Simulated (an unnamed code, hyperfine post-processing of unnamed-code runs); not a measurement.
**MnGeO3: paramagnetic NMR shifts**

Wanted: contact shifts and dipolar anisotropies of 17O and 73Ge in paramagnetic MnGeO3 at 320 K.

Main program and level: unnamed code; DFT, r2SCAN, plane-wave PAW, default files (PAW set soft_2), collinear spin, scalar-relativistic.

## Step 1: The structure

The structure is trigonal, space group R-3 (No. 148). Conventional cell: a = 5.015 Å, b = 5.015 Å, c = 14.324 Å, α = 90.00°, β = 90.00°, γ = 120.00°. Nearest to Ge lie 6 O at 1.88 to 1.94 Å. Mn has 6 O at 2.07 to 2.34 Å nearest. O has 2 Ge at 1.88 to 1.94 Å and 2 Mn at 2.07 to 2.34 Å nearest. Farther neighbours and most contacts between anions are not listed.

The cell is an entry of the Crystallography Open Database; it need not be the form that is stable at ambient conditions. The atoms were relaxed beforehand at this level of theory at fixed cell, with all moments parallel.

## Step 2: The ferromagnetic state

The hyperfine field is read from the state with all Mn moments parallel, which stands for the saturated paramagnet.

input.yaml reads:

```yaml
crystal:
  lattice:
    - [2.5074012568, 1.4476487906, 4.77467]
    - [-2.5074012568, 1.4476487906, 4.77467]
    - [0.0, -2.8952975812, 4.77467]
  atoms:
    - { symbol: Ge, position: [0.8428034832, 0.8428034832, 0.8428034832] }
    - { symbol: Ge, position: [0.1571965168, 0.1571965168, 0.1571965168] }
    - { symbol: Mn, position: [0.6351070606, 0.6351070606, 0.6351070606], spin: 5.0 }
    - { symbol: Mn, position: [0.3648929394, 0.3648929394, 0.3648929394], spin: 5.0 }
    - { symbol: O, position: [0.04387864, 0.7944639469, 0.4388951548] }
    - { symbol: O, position: [0.7944639469, 0.4388951548, 0.04387864] }
    - { symbol: O, position: [0.4388951548, 0.04387864, 0.7944639469] }
    - { symbol: O, position: [0.95612136, 0.2055360531, 0.5611048452] }
    - { symbol: O, position: [0.2055360531, 0.5611048452, 0.95612136] }
    - { symbol: O, position: [0.5611048452, 0.95612136, 0.2055360531] }
magnetization:
  spin_polarized: true
kpoints:
  mp_grid: { grid: [6, 6, 6] }
scf:
  lower_state_search: "off"
  occupations: { method: fermi_dirac, width: 0.02 }
hamiltonian:
  xc: r2scan
output:
  efg:
    contact_densities: true
    quadrupole_moments_barn: { Ge: -0.196, Mn: 0.33, O: -0.02558 }
  forces: false
  write_density: true
  write_potential: true
  elf: true
  volumetric_format: npy
```

Run with:

```sh
dft run input.yaml --threads 4 --pin off --max-ram 8192MiB --backend cpu --events-out ev --progress --plain --runs-dir out
```

Numbers of over 12 decimals in the logs are rounded to 6 here.

The program printed:

```text
[a pick of lines, long numbers rounded; other set-up, energy and force rows are left out]
Functional definition: r2SCAN
Crystal: 10 atoms, lattice volume = 103.988 Å³
Basis set: ecut = 500 eV, 2627 PW (Γ), exchange–correlation on 180×180×180 points (64 copies of the dense FFT grid, shifted against one another)
Symmetry: 6 space group operations
Magnetic group: BNS 148.17 (UNI 1247), of the structure as read, at distance tolerance 4.7e-5 Å
k-points: 40 of 216
Functional: x = r2scan, c = r2scan; τ floored in thin density (d = 2e-4 eV/Å³)
SCF iter   1: F=-19797.506932 eV  HF=-19835.816510 eV  |F-HF|=3.83e1  |Δ(HF+E_count)|=         —  Δρ=1.13e-1 (↑9.09e-2 ↓1.13e-1)  dr2=4.36e1  dr2_τ=1.61e-1  dr2_m=7.67e-1  M=9.999 μB ∫|m|=9.999 μB  β_m=0.30  ethr=3.10e-3  ⟨swp⟩=6.0  Hψ=18118  notcnv=0  defer=9
preconditioner: auto → Resta (q_TF=auto, 2.683 Å⁻¹)  ε∞=4.1  [insulator: Δε(μ)=0.202 eV  Ē_g=18.377 eV  σ=0.020 eV  W_gap=0.99  n_scr=34 (ndim 8)  ℏωp=32.2 eV  f_vac=0.004  D(μ)=0.05/eV (n_scr^D=0)  ε∞_Penn≈4.1]
SCF iter   2: F=-19826.588572 eV  HF=-19828.988701 eV  |F-HF|=2.40e0  |Δ(HF+E_count)|=    6.83e0  Δρ=3.95e-2 (↑3.95e-2 ↓3.20e-2)  dr2=4.98e0  dr2_τ=1.05e-1  dr2_m=6.24e-2  M=10.000 μB ∫|m|=10.001 μB  β_m=0.30  ethr=3.10e-3  ⟨swp⟩=3.1  Hψ=11145  notcnv=0  defer=641  κ⁻¹=1.0e0(r=1)
SCF iter   3: F=-19827.984629 eV  HF=-19828.490506 eV  |F-HF|=5.06e-1  |Δ(HF+E_count)|=   4.98e-1  Δρ=2.23e-2 (↑2.23e-2 ↓2.06e-2)  dr2=1.60e0  dr2_τ=1.46e-2  dr2_m=2.07e-2  M=10.000 μB ∫|m|=10.002 μB  β_m=1.20  ethr=3.10e-3  ⟨swp⟩=3.1  Hψ=8350  notcnv=0  defer=632
SCF iter   4: F=-19828.272121 eV  HF=-19828.468601 eV  |F-HF|=1.96e-1  |Δ(HF+E_count)|=   2.19e-2  Δρ=1.57e-2 (↑1.51e-2 ↓1.57e-2)  dr2=7.92e-1  dr2_τ=6.00e-3  dr2_m=2.33e-3  M=10.000 μB ∫|m|=10.011 μB  β_m=1.20  ethr=1.70e-3  ⟨swp⟩=2.4  Hψ=6276  notcnv=0  defer=582  κ⁻¹=1.0e0(r=1)
SCF iter   5: F=-19828.500592 eV  HF=-19828.463956 eV  |F-HF|=3.66e-2  |Δ(HF+E_count)|=   4.65e-3  Δρ=7.01e-3 (↑6.42e-3 ↓7.01e-3)  dr2=7.88e-2  dr2_τ=2.08e-3  dr2_m=6.15e-3  M=10.000 μB ∫|m|=10.014 μB  β_m=1.20  ethr=8.43e-4  ⟨swp⟩=2.9  Hψ=8279  notcnv=0  defer=576  κ⁻¹=6.6e-2(r=2)
SCF iter   6: F=-19828.509260 eV  HF=-19828.497004 eV  |F-HF|=1.23e-2  |Δ(HF+E_count)|=   3.30e-2  Δρ=4.07e-3 (↑4.07e-3 ↓3.85e-3)  dr2=3.14e-2  dr2_τ=8.48e-4  dr2_m=7.73e-5  M=10.000 μB ∫|m|=10.011 μB  β_m=1.20  ethr=8.38e-5  ⟨swp⟩=2.5  Hψ=6818  notcnv=0  defer=569  κ⁻¹=1.3e-2(r=3)
SCF iter   7: F=-19828.512220 eV  HF=-19828.512031 eV  |F-HF|=1.89e-4  |Δ(HF+E_count)|=   1.50e-2  Δρ=1.17e-3 (↑1.05e-3 ↓1.17e-3)  dr2=4.04e-3  dr2_τ=9.15e-5  dr2_m=1.97e-4  M=10.000 μB ∫|m|=10.008 μB  β_m=1.20  ethr=3.34e-5  ⟨swp⟩=2.2  Hψ=7264  notcnv=0  defer=569  κ⁻¹=1.8e-3(r=4)
SCF iter   8: F=-19828.512694 eV  HF=-19828.512791 eV  |F-HF|=9.70e-5  |Δ(HF+E_count)|=   7.60e-4  Δρ=5.47e-4 (↑5.47e-4 ↓5.26e-4)  dr2=8.07e-4  dr2_τ=1.67e-5  dr2_m=2.28e-5  M=10.000 μB ∫|m|=10.010 μB  β_m=1.20  ethr=4.30e-6  ⟨swp⟩=2.0  Hψ=8189  notcnv=0  defer=569  κ⁻¹=5.7e-4(r=5)
SCF iter   9: F=-19828.512900 eV  HF=-19828.512750 eV  |F-HF|=1.50e-4  |Δ(HF+E_count)|=   4.09e-5  Δρ=3.28e-4 (↑3.05e-4 ↓3.28e-4)  dr2=2.39e-4  dr2_τ=5.08e-6  dr2_m=8.01e-7  M=10.000 μB ∫|m|=10.010 μB  β_m=1.20  ethr=8.59e-7  ⟨swp⟩=2.5  Hψ=7499  notcnv=0  defer=569  κ⁻¹=1.9e-4(r=6)
SCF iter  10: F=-19828.512953 eV  HF=-19828.512922 eV  |F-HF|=3.17e-5  |Δ(HF+E_count)|=   1.72e-4  Δρ=1.54e-4 (↑1.54e-4 ↓1.25e-4)  dr2=6.27e-5  dr2_τ=5.53e-7  dr2_m=1.03e-6  M=10.000 μB ∫|m|=10.009 μB  β_m=1.20  ethr=2.54e-7  ⟨swp⟩=2.0  Hψ=9033  notcnv=0  defer=569  κ⁻¹=1.0e-5(r=7)
SCF iter  11: F=-19828.513098 eV  HF=-19828.513094 eV  |F-HF|=3.69e-6  |Δ(HF+E_count)|=   1.73e-4  Δρ=8.54e-5 (↑8.19e-5 ↓8.54e-5)  dr2=2.61e-5  dr2_τ=2.30e-7  dr2_m=3.30e-8  M=10.000 μB ∫|m|=10.009 μB  β_m=1.20  ethr=6.67e-8  ⟨swp⟩=1.9  Hψ=6704  notcnv=0  defer=569  κ⁻¹=5.8e-6(r=8)
SCF iter  12: F=-19828.513101 eV  HF=-19828.513098 eV  |F-HF|=3.85e-6  |Δ(HF+E_count)|=   3.19e-6  Δρ=3.04e-5 (↑3.04e-5 ↓2.61e-5)  dr2=2.26e-6  dr2_τ=2.71e-8  dr2_m=9.19e-8  M=10.000 μB ∫|m|=10.009 μB  β_m=1.20  ethr=2.78e-8  ⟨swp⟩=2.0  Hψ=8226  notcnv=0  defer=569  κ⁻¹=1.6e-6(r=8)
SCF iter  13: F=-19828.513102 eV  HF=-19828.513101 eV  |F-HF|=1.62e-6  |Δ(HF+E_count)|=   3.17e-6  Δρ=1.86e-5 (↑1.78e-5 ↓1.86e-5)  dr2=6.05e-7  dr2_τ=1.88e-8  dr2_m=3.88e-9  M=10.000 μB ∫|m|=10.009 μB  β_m=1.20  ethr=2.40e-9  ⟨swp⟩=2.0  Hψ=8237  notcnv=0  defer=569  κ⁻¹=5.9e-6(r=8)
SCF iter  14: F=-19828.513103 eV  HF=-19828.513102 eV  |F-HF|=3.30e-7  |Δ(HF+E_count)|=   1.60e-6  Δρ=1.08e-5 (↑1.08e-5 ↓1.04e-5)  dr2=1.96e-7  dr2_τ=6.67e-9  dr2_m=2.54e-9  M=10.000 μB ∫|m|=10.009 μB  β_m=1.20  ethr=6.44e-10  ⟨swp⟩=2.0  Hψ=8212  notcnv=0  defer=569  κ⁻¹=3.9e-6(r=8)
SCF iter  15: F=-19828.513103 eV  HF=-19828.513103 eV  |F-HF|=1.61e-8  |Δ(HF+E_count)|=   4.35e-7  Δρ=3.66e-6 (↑2.86e-6 ↓3.66e-6)  dr2=2.89e-8  dr2_τ=3.31e-10  dr2_m=6.72e-10  M=10.000 μB ∫|m|=10.009 μB  ethr=1.06e-10  ⟨swp⟩=9.9  Hψ=21343  notcnv=0
SCF 1 converged in 15 iterations: F = -19828.513103 eV  dr2 = 2.89e-8
SCF converged after 15 iterations
Magnetization: 10.0000 μB (52.0000 up, 42.0000 down)
Absolute magnetization: 10.0063 μB (∫|ρ↑−ρ↓|, with the PAW one-centre terms)
Per-site moments (μB) at R_I (Å): [(0.014131, 0.773535), (0.014131, 0.773535), (4.116655, 0.855880), (4.116655, 0.855880), (0.069893, 0.773535), (0.069893, 0.773535), (0.069893, 0.773535), (0.069893, 0.773535), (0.069893, 0.773535), (0.069893, 0.773535)]
Free energy (F): -19828.513103 eV
Fermi energy:    11.814425 eV
--- PAW observables at the nuclei: V_zz in 10²¹ V/m², potentials from the cell's mean, atoms counted from 1 ---
  atom   1  Ge V_zz =    +1.572865   η = 0.0000   by run symmetry: allowed   C_q = -7.4542 MHz
            electrostatic potential = -4323.509604 V   contact ρ = 210018.542793 e/Å³   contact ρ_s (e/Å³): all electrons +2.815836, valence +2.761779
  atom   2  Ge V_zz =    +1.572865   η = 0.0000   by run symmetry: allowed   C_q = -7.4542 MHz
            electrostatic potential = -4323.509604 V   contact ρ = 210018.542793 e/Å³   contact ρ_s (e/Å³): all electrons +2.815836, valence +2.761779
  atom   3  Mn V_zz =    +1.917758   η = 0.0000   by run symmetry: allowed   C_q = +15.3025 MHz
            electrostatic potential = -3031.497907 V   contact ρ = 87686.343847 e/Å³   contact ρ_s (e/Å³): all electrons -3.924832, valence +6.366140
  atom   4  Mn V_zz =    +1.917758   η = 0.0000   by run symmetry: allowed   C_q = +15.3025 MHz
            electrostatic potential = -3031.497907 V   contact ρ = 87686.343847 e/Å³   contact ρ_s (e/Å³): all electrons -3.924832, valence +6.366140
  atom   5  O  V_zz =    -7.065157   η = 0.6597   by run symmetry: allowed   C_q = +4.3700 MHz
            electrostatic potential = -625.769486 V   contact ρ = 2151.952334 e/Å³   contact ρ_s (e/Å³): all electrons +1.088441, valence +1.185424
  atom   6  O  V_zz =    -7.065157   η = 0.6597   by run symmetry: allowed   C_q = +4.3700 MHz
            electrostatic potential = -625.769486 V   contact ρ = 2151.952334 e/Å³   contact ρ_s (e/Å³): all electrons +1.088441, valence +1.185424
  atom   7  O  V_zz =    -7.065157   η = 0.6597   by run symmetry: allowed   C_q = +4.3700 MHz
            electrostatic potential = -625.769486 V   contact ρ = 2151.952334 e/Å³   contact ρ_s (e/Å³): all electrons +1.088441, valence +1.185424
  atom   8  O  V_zz =    -7.065157   η = 0.6597   by run symmetry: allowed   C_q = +4.3700 MHz
            electrostatic potential = -625.769486 V   contact ρ = 2151.952334 e/Å³   contact ρ_s (e/Å³): all electrons +1.088441, valence +1.185424
  atom   9  O  V_zz =    -7.065157   η = 0.6597   by run symmetry: allowed   C_q = +4.3700 MHz
            electrostatic potential = -625.769486 V   contact ρ = 2151.952334 e/Å³   contact ρ_s (e/Å³): all electrons +1.088441, valence +1.185424
  atom  10  O  V_zz =    -7.065157   η = 0.6597   by run symmetry: allowed   C_q = +4.3700 MHz
            electrostatic potential = -625.769486 V   contact ρ = 2151.952334 e/Å³   contact ρ_s (e/Å³): all electrons +1.088441, valence +1.185424
--- Band table (eV; the first three rows and the last of 80) ---
  k-point 0 ↑: bands = ["-73.1015", "-73.0963", "-40.6192", "-40.6192", "-40.6172", "-40.6168", "-40.5910", "-40.5910", "-15.0620", "-15.0620", "-14.9500", "-14.9500", "-14.7703", "-14.7370", "-14.7370", "-14.7155", "-14.7144", "-14.7144", "-11.4195", "-9.2007", "-9.0047", "-9.0047", "-8.1384", "-8.1384", "0.3807", "1.8974", "3.6243", "3.6922", "3.6922", "4.2994", "4.2994", "6.3716", "6.5823", "6.5823", "6.6376", "6. [...]
  k-point 1 ↑: bands = ["-73.1012", "-73.0966", "-40.6212", "-40.6198", "-40.6174", "-40.6139", "-40.5919", "-40.5905", "-15.0846", "-15.0705", "-14.9393", "-14.9254", "-14.7709", "-14.7488", "-14.7434", "-14.7146", "-14.7081", "-14.7062", "-11.2979", "-9.2393", "-9.1763", "-8.9996", "-8.1674", "-8.1153", "0.5606", "1.9642", "3.3723", "3.6392", "3.8641", "4.2999", "4.8386", "6.0037", "6.2759", "6.5550", "6.5875", "6. [...]
  k-point 2 ↑: bands = ["-73.1004", "-73.0974", "-40.6222", "-40.6209", "-40.6187", "-40.6093", "-40.5942", "-40.5894", "-15.1161", "-15.0844", "-14.9198", "-14.8886", "-14.7756", "-14.7669", "-14.7491", "-14.7142", "-14.6995", "-14.6958", "-10.9613", "-9.7058", "-9.2468", "-8.9183", "-8.2512", "-8.0883", "0.9628", "2.1165", "3.1085", "3.7141", "4.1929", "4.4368", "5.1882", "5.8260", "5.9916", "6.3112", "6.5467", "6. [...]
  k-point 39 ↓: bands = ["-66.6644", "-66.6581", "-34.2258", "-34.2258", "-34.2193", "-34.2141", "-34.1881", "-34.1881", "-15.0407", "-15.0407", "-14.9326", "-14.9326", "-14.7571", "-14.7236", "-14.7236", "-14.7039", "-14.7003", "-14.7003", "-11.0703", "-9.3890", "-8.8956", "-8.8956", "-7.9247", "-7.9247", "0.4206", "3.2843", "3.9486", "4.0837", "4.0837", "4.8250", "4.8250", "6.0533", "6.5814", "7.0328", "7.0328", "7 [...]
```

Elapsed: 31 s, on 4 threads of Arm Neoverse V1, shared host; peak memory 1.2 GiB.

The cell holds 10.00 μB on 2 Mn, so S = 2.50. The contact field is B = (2μ₀/3) μB ρ_s, 7.769 T for 1 e/Å³, and A_iso = γB/(2πS) sums over all ions. The valence part leaves out the polarisation of the shells that the files keep in the core (H has none; for Li and Na most or all inner electrons count as valence):

```
site  atom  atoms in cell                                                   links to Mn  field (T)  valence part (T)  A_iso (MHz)
   O     5              6                              bonded to 2 Mn at 2.07 to 2.34 Å       8.46              9.21        -19.5
  Ge     1              2  10 Mn through links of 88° (3), 119 to 125° (6) and 140° (3)       21.9              21.5        -13.0
```

Spin density in the ac plane of the conventional cell at fractional y = 0.000, with atoms of Ge and Mn and O within 0.2 Å of it.

Values in e/Å³, 24 rows by 14 columns, each cell a mean:
```
0.0 0.0 0.0 0.0 0.0 0.0 0.0 0.0 0.0 0.0 0.0 0.0 0.0 0.0
0.0 0.0 0.0 0.0 0.0 0.0 0.0 0.0 0.0 0.1 0.0 0.0 0.0 0.0
0.0 0.0 0.0 0.0 0.0 0.0 0.0 0.0 0.0 0.1 0.0 0.0 0.0 0.0
0.0 0.0 0.0 0.0 0.0 0.0 0.0 0.0 0.0 0.0 0.0 0.0 0.0 0.0
0.0 0.0 0.0 0.0 0.0 0.0 0.0 0.0 0.0 0.0 0.0 0.0 0.0 0.0
0.0 0.0 0.0 0.1 0.1 0.1 0.0 0.0 0.0 0.0 0.0 0.0 0.0 0.0
0.1 0.0 0.0 0.0 0.1 0.0 0.0 0.0 0.0 0.0 0.0 0.0 0.0 0.0
1.3 0.6 0.1 0.0 0.0 0.0 0.0 0.0 0.0 0.0 0.0 0.1 0.3 1.0
7.0 2.5 0.4 0.1 0.0 0.0 0.0 0.0 0.0 0.0 0.0 0.2 1.1 5.1
2.4 1.0 0.2 0.1 0.0 0.0 0.0 0.0 0.1 0.1 0.0 0.1 0.5 1.8
0.1 0.1 0.0 0.0 0.0 0.0 0.0 0.0 0.1 0.1 0.0 0.0 0.0 0.1
0.0 0.0 0.0 0.0 0.0 0.0 0.0 0.0 0.0 0.0 0.0 0.0 0.0 0.0
0.0 0.0 0.0 0.0 0.0 0.0 0.0 0.0 0.0 0.0 0.0 0.0 0.0 0.0
0.3 0.2 0.0 0.0 0.1 0.1 0.1 0.0 0.0 0.0 0.0 0.0 0.1 0.2
4.3 1.6 0.3 0.0 0.0 0.1 0.0 0.0 0.0 0.0 0.0 0.2 0.8 3.1
5.7 2.1 0.4 0.1 0.0 0.0 0.0 0.0 0.0 0.0 0.0 0.2 0.9 4.1
0.5 0.3 0.1 0.0 0.0 0.0 0.0 0.0 0.0 0.0 0.0 0.0 0.2 0.4
0.0 0.0 0.0 0.0 0.0 0.0 0.0 0.0 0.0 0.1 0.1 0.0 0.0 0.0
0.0 0.0 0.0 0.0 0.0 0.0 0.0 0.0 0.0 0.1 0.1 0.0 0.0 0.0
0.0 0.0 0.0 0.0 0.0 0.0 0.0 0.0 0.0 0.0 0.0 0.0 0.0 0.0
0.0 0.0 0.0 0.0 0.0 0.0 0.0 0.0 0.0 0.0 0.0 0.0 0.0 0.0
0.0 0.0 0.0 0.0 0.1 0.1 0.0 0.0 0.0 0.0 0.0 0.0 0.0 0.0
0.0 0.0 0.0 0.0 0.0 0.0 0.0 0.0 0.0 0.0 0.0 0.0 0.0 0.0
0.0 0.0 0.0 0.0 0.0 0.0 0.0 0.0 0.0 0.0 0.0 0.0 0.0 0.0
```
Columns run along a (5.0 Å), rows up along c (14.3 Å), edges of the conventional cell, whose origin can differ from the input's. Atoms in or near the plane, at fractional coordinates: Ge at (0.00, 0.16), Ge at (0.00, 0.84), Mn at (0.00, 0.36), Mn at (0.00, 0.64), O at (0.72, 0.24), O at (0.63, 0.57), O at (0.28, 0.76), O at (0.37, 0.43).

## Step 3: One ion reversed at a time

Above the ordering point the moments are not free: their couplings set the Weiss constant, which scales every shift. Reversing one ion measures these couplings, and shows at once how much of each shift that ion sends.

input.yaml, as its differences from that of step 2:

```diff
@@ -8,4 +8,4 @@
     - { symbol: Ge, position: [0.1571965168, 0.1571965168, 0.1571965168] }
-    - { symbol: Mn, position: [0.6351070606, 0.6351070606, 0.6351070606], spin: 5.0 }
-    - { symbol: Mn, position: [0.3648929394, 0.3648929394, 0.3648929394], spin: 5.0 }
+    - { symbol: Mn, position: [0.6351070606, 0.6351070606, 0.6351070606], spin: -4.1 }
+    - { symbol: Mn, position: [0.3648929394, 0.3648929394, 0.3648929394], spin: 4.1 }
     - { symbol: O, position: [0.04387864, 0.7944639469, 0.4388951548] }
@@ -30,5 +30 @@
   forces: false
-  write_density: true
-  write_potential: true
-  elf: true
-  volumetric_format: npy
```

The program printed:

```text
[a pick of lines, long numbers rounded; other set-up, energy and force rows are left out]
[...]
atom   1  Ge V_zz =    +1.611348   η = 0.0000   by run symmetry: allowed   C_q = -7.6366 MHz
[...]
atom   2  Ge V_zz =    +1.611347   η = 0.0000   by run symmetry: allowed   C_q = -7.6366 MHz
[...]
atom   3  Mn V_zz =    +1.920477   η = 0.0000   by run symmetry: allowed   C_q = +15.3242 MHz
[...]
atom   4  Mn V_zz =    +1.920477   η = 0.0000   by run symmetry: allowed   C_q = +15.3242 MHz
[...]
atom   5  O  V_zz =    -7.048578   η = 0.6428   by run symmetry: allowed   C_q = +4.3597 MHz
[...]
atom   6  O  V_zz =    -7.048578   η = 0.6428   by run symmetry: allowed   C_q = +4.3597 MHz
[...]
atom   7  O  V_zz =    -7.048578   η = 0.6428   by run symmetry: allowed   C_q = +4.3597 MHz
[...]
atom   8  O  V_zz =    -7.048578   η = 0.6428   by run symmetry: allowed   C_q = +4.3597 MHz
[...]
atom   9  O  V_zz =    -7.048578   η = 0.6428   by run symmetry: allowed   C_q = +4.3597 MHz
[...]
atom  10  O  V_zz =    -7.048578   η = 0.6428   by run symmetry: allowed   C_q = +4.3597 MHz
[...]
```

The job ended after 42 s (4 threads; peak memory 1.1 GiB; 2.7 min of CPU time).

The parallel state has -19828.5131 eV at zero smearing. Each flip reverses one ion with all its periodic images. It gives an energy and, by half the change of the contact field, the share of that set of ions in each shift at 320 K (ppm; atoms of one site can get unlike shares):

```
atom reversed  energy (eV)  change (meV)              O             Ge
          Mn3  -19828.6300        -116.9  19300 / 22100  41100 / 66000
```

In mean-field theory Θ = ΔE (S + 1) / (6 S k_B): Θ = -317 K. Couplings between an ion and its own images are missing, but in this cell they lie beyond the nearest magnetic neighbours. Θ = 0 is used for the shifts.

## Step 4: Other levels of theory

Spin transfer to the ligands hangs on how far the functional delocalises the open shell, so other levels show how much the fields depend on it.

Contact fields (T) with all moments parallel; times on 4 threads of Arm Neoverse V1, shared host. HSE06 ran on a 4×4×4 mesh, against 6×6×6 for the first row. r2SCANh ran on a 4×4×4 mesh, against 6×6×6 for the first row. Each level takes the cutoff that its files ask for.

```
            level  moment (μB)  time     O    Ge
           r2SCAN        10.00  31 s  8.46  21.9
PBEsol +U Mn 3 eV        10.00  12 s  6.62  19.7
           PBEsol        10.00  12 s  8.05  27.1
            HSE06        10.00  56 s  6.90  15.8
          r2SCANh        10.00  77 s  7.92  18.0
```

## Step 5: Scaling to the paramagnet

The shift is δ = B · g μB (S + 1) / (3 k_B (T − Θ)) with g = 2; at 320 K and Θ = 0 K one tesla gives 4898 ppm. The anisotropy is a sum over point dipoles on the Mn ions, scaled alike; on atoms bound to Mn, spin in their own p shell adds an anisotropy that this leaves out.

```
site  nucleus  δ_iso (ppm)  with the calculated Θ  reduced anisotropy (ppm)  asymmetry
   O      17O        41400                  20800                     -4250       0.57
  Ge     73Ge       107000                  53900                      1570       0.00
```

The reduced anisotropy is δ_zz − δ_iso, with zz the principal value farthest from δ_iso. The Weiss constant adds its own doubt: exchange couplings from semilocal functionals can miss even their sign, and a Θ lower by 100 K would lower every shift by 24 %.

## Step 6: What came out

| Quantity | Value |
| --- | --- |
| spin of Mn | 2.50 |
| Weiss constant, mean field (rough, not used) | -317 K |
| 17O contact shift at 320 K, Θ = 0 K | 41400 ppm |
| 73Ge contact shift at 320 K, Θ = 0 K | 107000 ppm |

At 320 K the Mn moments shift 17O on O by 41400 ppm and 73Ge on Ge by 107000 ppm, scaled with a pure Curie law. No measured Weiss constant is at hand, and the one from single flips is too rough to scale with, so the shifts are given for a pure Curie law; the couplings found are strong, so their size is uncertain by a factor of two or more. The calculated Θ of -317 K would multiply them by 0.50. Over the levels shown that keep the moment, the field at O runs from 6.62 T (PBEsol +U Mn 3 eV) to 8.46 T (r2SCAN). 2 further runs of this session (trial settings, or flips that did not finish) are not shown. All this holds only well above the ordering temperature and the strongest exchange, neither of which is computed. The orbital (chemical) shift and the pseudocontact shift from g anisotropy are not included. Couplings this strong may order the moments above this temperature, where no paramagnetic shift is seen. For anions bound to the magnetic ion the point-dipole anisotropy lacks the spin in their own p orbitals, and their lines are broad and relax fast. The dipole sum is for a spherical crystallite; bulk susceptibility, which broadens real lines, and quadrupolar couplings are left out.

[Logs are printed without paths, hosts, clocks, repeated set-up lines and the standing remarks that a program may print on its own settings, such as how far it seeks lower states.]

[Hosts, paths, dates, database ids (printed as entryN), source tags and the programs' standing remarks are cut or masked in the printed files.]
